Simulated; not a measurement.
# Collinear magnetic orders of FeI2, part 2 of 2

Aim: find out whether FeI2 carries moments, and which collinear order costs least.

Plane-wave spin-polarised DFT; first run at PBEsol with U = 4.5 eV on Fe d; each input names its own settings.

So far, largest site moment (μB): step 2 (start 1: ferro +) 3.62.

## (3) Run 2 (antiferro q=(0,1/2,0) +−)

Level of this step: PBEsol with U = 4.5 eV on Fe d; plane-wave spin-polarised DFT, collinear, default PAW files, self-consistent single point.

Wavevectors q are in fractions of the reciprocal vectors of the first cell as typed.

Now an order with opposed moments, at the same cutoff and smearing.

The shells start from the occupation matrices of the lowest run so far, in the hope that the orders share one orbital state.

The cell is doubled to 6 atoms to hold this order.

Input file input.yaml:

```yaml
crystal:
  lattice:
    - [4.0375650635, 0.0, 0.0]
    - [-4.0375650634, 6.9932678288, 0.0]
    - [0.0, 0.0, 7.04060131]
  atoms:
    - { symbol: Fe, position: [0.0, 0.0, 0.0], spin: 4.0 }
    - { symbol: Fe, position: [0.0, 0.5, 0.0], spin: -4.0 }
    - { symbol: I, position: [0.33333333, 0.333333335, 0.2271585] }
    - { symbol: I, position: [0.33333333, 0.833333335, 0.2271585] }
    - { symbol: I, position: [0.66666667, 0.166666665, 0.7728415] }
    - { symbol: I, position: [0.66666667, 0.666666665, 0.7728415] }
magnetization:
  spin_polarized: true
kpoints:
  mp_grid: { grid: [10, 5, 6] }
hamiltonian:
  xc: pbesol
  hubbard:
    occupation_matrices:
      a0_more:
        matrix:
          - [0.998, 0.0, 0.0, 0.0, -0.0001]
          - [0.0, 0.9976, 0.0001, -0.0004, -0.0002]
          - [0.0, 0.0001, 0.9975, 0.0003, -0.0004]
          - [0.0, -0.0004, 0.0003, 0.9967, 0.0005]
          - [-0.0001, -0.0002, -0.0004, 0.0005, 0.9972]
      a0_less:
        matrix:
          - [0.0245, -0.0065, -0.0038, -0.0021, -0.0036]
          - [-0.0065, 0.2018, -0.1412, 0.1845, -0.0532]
          - [-0.0038, -0.1412, 0.3649, -0.2663, 0.1845]
          - [-0.0021, 0.1845, -0.2663, 0.5591, -0.2919]
          - [-0.0036, -0.0532, 0.1845, -0.2919, 0.222]
    sites:
      - { site: 0, l: d, u_eff: 4.5, starting_ns: [{ spin: up, occupation_matrix: a0_more }, { spin: down, occupation_matrix: a0_less }] }
      - { site: 1, l: d, u_eff: 4.5, starting_ns: [{ spin: up, occupation_matrix: a0_less }, { spin: down, occupation_matrix: a0_more }] }
    projectors: ortho-atomic
scf:
  occupations: { method: fermi_dirac, width: 0.05 }
  lower_state_search: "off"
checkpoint:
  write: ground.run
  compress: false
  write_wavefunctions: false
  write_every: 100000
```

Launch:

```console
$ dft run input.yaml --threads 4 --pin off --max-ram 8192MiB --backend cpu --events-out ev --progress --plain --runs-dir out
```

Numbers of over 12 decimals in the logs are rounded to 6 here.

Log:

```text
Warning: crystal.symmetry: narrowed to the stabiliser of the occupation matrices — unitary ops 4 → 2, anti-unitary 4 → 2; lowered by the specified shells (site 0, l: d), (site 1, l: d); largest admitted image defect 4.4e-16, smallest excluded 5.8e-1 — at a splitting's scale: the group the occupation matrices' own texture admits
[...]
Crystal: 6 atoms, lattice volume = 198.797 Å³
Basis set: ecut = 420 eV, 3885 PW (Γ)
Bands: 65, of which v1, the nominal top of the filled ones, is band 50 counted from 1 (49 counted from 0)
Symmetry: 2 space group operations
k-points: 152 of 300
[...]
Starting moments: Σ|m| = 8 μB on 2 of 6 sites
[...]
SCF iter   1: F=—  HF=-38628.960796 eV  |F-HF|=—  |Δ(HF+E_count)|=         —  Δρ=1.01e-1 (↑1.01e-1 ↓1.01e-1)  dr2=7.60e1  dr2_m=7.10e0  M=0.000 μB ∫|m|=4.706 μB  β_m=0.30  ethr=3.10e-3  ⟨swp⟩=7.2  Hψ=40340  notcnv=0  defer=194
[...]
SCF iter   4: F=—  HF=-38624.559780 eV  |F-HF|=—  |Δ(HF+E_count)|=   8.07e-2  Δρ=6.07e-3 (↑6.07e-3 ↓6.07e-3)  dr2=1.37e-1  dr2_m=7.69e-3  M=0.000 μB ∫|m|=7.650 μB  β_m=0.30  ethr=1.27e-3  ⟨swp⟩=3.0  Hψ=20750  notcnv=0  defer=1387
[...]
spin-set hold released at iteration 4 (site moments contracting): the magnetisation degrees of freedom join the quasi-Newton model from the next iteration; the mixer history was flushed
SCF iter   5: F=—  HF=-38624.651646 eV  |F-HF|=—  |Δ(HF+E_count)|=   9.19e-2  Δρ=3.73e-3 (↑3.73e-3 ↓3.73e-3)  dr2=4.37e-2  dr2_m=3.71e-3  M=0.000 μB ∫|m|=7.683 μB  β_m=0.50  ethr=1.37e-4  ⟨swp⟩=3.0  Hψ=17409  notcnv=0  defer=1387
[...]
SCF iter  34: F=-38624.780232 eV  HF=-38624.780232 eV  |F-HF|=1.06e-8  |Δ(HF+E_count)|=   2.70e-7  Δρ=1.51e-6 (↑1.51e-6 ↓1.51e-6)  dr2=3.80e-9  dr2_m=2.00e-9  M=0.000 μB ∫|m|=7.680 μB  ethr=4.46e-11  ⟨swp⟩=3.5  Hψ=25876  notcnv=0
SCF 1 converged in 34 iterations: F = -38624.780232 eV  dr2 = 3.80e-9
[...]
SCF converged after 34 iterations
Magnetization: 0.0000 μB (50.0000 up, 50.0000 down)
Absolute magnetization: 7.6789 μB (∫|ρ↑−ρ↓|, with the PAW one-centre terms)
[...]
Per-site moments (μB) at R_I (Å): [(3.609019, 1.166131), (-3.609019, 1.166131), (-0.019406, 1.166131), (0.019406, 1.166131), (0.019406, 1.166131), (-0.019406, 1.166131)]
Free energy (F): -38624.780232 eV
[...]
Internal energy: -38624.780232 eV  (E = F + TS)
E sigma→0 (E₀):  -38624.780232 eV
Fermi energy:    7.296849 eV
[...]
--- Specified on-site occupations, and those of the state reported ---
  electrons in the specified blocks: 12.7186 specified, 12.7279 found
  site 0 (l=d) ↓: largest change of an orbital's occupation 0.0782; electrons 1.3723 specified, 1.3758 found; spectral distance 0.0037
  site 1 (l=d) ↑: largest change of an orbital's occupation 0.0782; electrons 1.3723 specified, 1.3758 found; spectral distance 0.0037
[...]
Occupation matrices written to <dir>
```

Wall time 1.7 min (4 threads of Arm Neoverse V1, shared host); peak memory 2.7 GiB; 6.7 min of CPU time.

Site moment by atom:

```csv
atom,site moment (μB)
Fe1,3.61
Fe2,-3.61
I3,-0.02
I4,0.02
I5,0.02
I6,-0.02
```

The run ends antiferromagnetic, with moments up to 3.61 μB, 1.11 meV an atom below the first run in free energy.

## (4) Start 3: ferro +

A self-consistent run from these starting moments shows which magnetic state they lead to.

The same order again, its shells started from the orbital state of the lowest run.

Input file input.yaml:

```yaml
crystal:
  lattice:
    - [4.0375650635, 0.0, 0.0]
    - [-2.0187825317, 3.4966339144, 0.0]
    - [0.0, 0.0, 7.04060131]
  atoms:
    - { symbol: Fe, position: [0.0, 0.0, 0.0], spin: 4.0 }
    - { symbol: I, position: [0.33333333, 0.66666667, 0.2271585] }
    - { symbol: I, position: [0.66666667, 0.33333333, 0.7728415] }
magnetization:
  spin_polarized: true
kpoints:
  mp_grid: { grid: [10, 10, 6] }
hamiltonian:
  xc: pbesol
  hubbard:
    occupation_matrices:
      a0_more:
        matrix:
          - [0.998, 0.0, 0.0, 0.0001, -0.0001]
          - [0.0, 0.9974, 0.0001, -0.0005, -0.0003]
          - [0.0, 0.0001, 0.9974, 0.0004, -0.0004]
          - [0.0001, -0.0005, 0.0004, 0.9967, 0.0004]
          - [-0.0001, -0.0003, -0.0004, 0.0004, 0.9973]
      a0_less:
        matrix:
          - [0.0309, -0.0234, 0.027, -0.047, 0.0194]
          - [-0.0234, 0.1863, -0.1276, 0.1727, -0.0372]
          - [0.027, -0.1276, 0.3769, -0.2815, 0.1726]
          - [-0.047, 0.1727, -0.2815, 0.5861, -0.2739]
          - [0.0194, -0.0372, 0.1726, -0.2739, 0.1956]
    sites:
      - { site: 0, l: d, u_eff: 4.5, starting_ns: [{ spin: up, occupation_matrix: a0_more }, { spin: down, occupation_matrix: a0_less }] }
    projectors: ortho-atomic
scf:
  occupations: { method: fermi_dirac, width: 0.05 }
  lower_state_search: "off"
checkpoint:
  write: ground.run
  compress: false
  write_wavefunctions: false
  write_every: 100000
```

Log:

```text
[...]
Crystal: 3 atoms, lattice volume = 99.398 Å³
Basis set: ecut = 420 eV, 1955 PW (Γ)
Bands: 33, of which v1, the nominal top of the filled ones, is band 25 counted from 1 (24 counted from 0)
Symmetry: 2 space group operations
k-points: 304 of 600
[...]
Starting moments: Σ|m| = 4 μB on 1 of 3 sites
[...]
Per-site moments (μB) at R_I (Å): [(3.619254, 1.166131), (0.082975, 1.166131), (0.082975, 1.166131)]
Free energy (F): -19312.386761 eV
[...]
Internal energy: -19312.386761 eV  (E = F + TS)
E sigma→0 (E₀):  -19312.386761 eV
Fermi energy:    7.230249 eV
[...]
--- Specified on-site occupations, and those of the state reported ---
  electrons in the specified blocks: 6.3626 specified, 6.3609 found
[...]
Occupation matrices written to <dir>
[key lines of the parts left out:]
SCF converged after 31 iterations
Magnetization: 4.0000 μB (27.0000 up, 23.0000 down)
```

Run time: 85 s. Hardware: 4 threads; peak memory 1.7 GiB; 5.3 min of CPU time.

Site moment by atom:

```csv
atom,site moment (μB)
Fe1,3.62
I2,0.08
I3,0.08
```

The run ends ferromagnetic, with moments up to 3.62 μB.

It ends on the same state as the earlier run of this order.

## (5) The states side by side

Lowest of the starts tried; no proof of the ground state. Ranking, by row:

```csv
typed order,final state,order kept,energy over the lowest (meV an atom),energy (meV a magnetic atom),largest moment (μB),net moment (μB a cell),atoms
"antiferro q=(0,1/2,0) +-",antiferromagnetic,yes,0,0,3.609,0,6
ferro +,ferromagnetic,yes,1.108,3.323,3.619,4,3
```

## (6) Results

```yaml
lowest_state_found: antiferromagnetic (typed antiferro q=(0,1/2,0) +−)
largest_site_moment_in_that_state: 3.61 μB
net_moment_a_cell_in_that_state: 0 μB
next_state: ferromagnetic, 3.32 meV a magnetic atom higher
```

Of the runs that finished, the antiferromagnetic state from the start «antiferro q=(0,1/2,0) +−» lies lowest, with moments up to 3.61 μB, 3.3 meV a magnetic atom below the next, a ferromagnetic state. The moments on Fe change by no more than 1 % between the orders, so they keep their size.

To bear in mind: Only 2 distinct collinear end states were compared; further patterns, canted and longer-period orders are not in the ranking. The cell is a computed entry of a database, at its computed volume; whether it is the phase that this substance takes at low temperature was not checked, so the results belong to this structure alone. The program's own search for lower states was off in the run that this rests on.

[Logs and program files are shortened in this print: banners, set-up blocks, solver, clock and traceback lines can be left out without a mark of their own.]

[Logs are printed without paths, hosts, clocks, repeated set-up lines and the standing remarks that a program may print on its own settings, such as how far it seeks lower states.]

[Hosts, paths, dates, database ids (printed as entryN), source tags and the programs' standing remarks are cut or masked in the printed files.]

[Where a cell is said to come from a database of computed structures, the database is the Materials Project.]
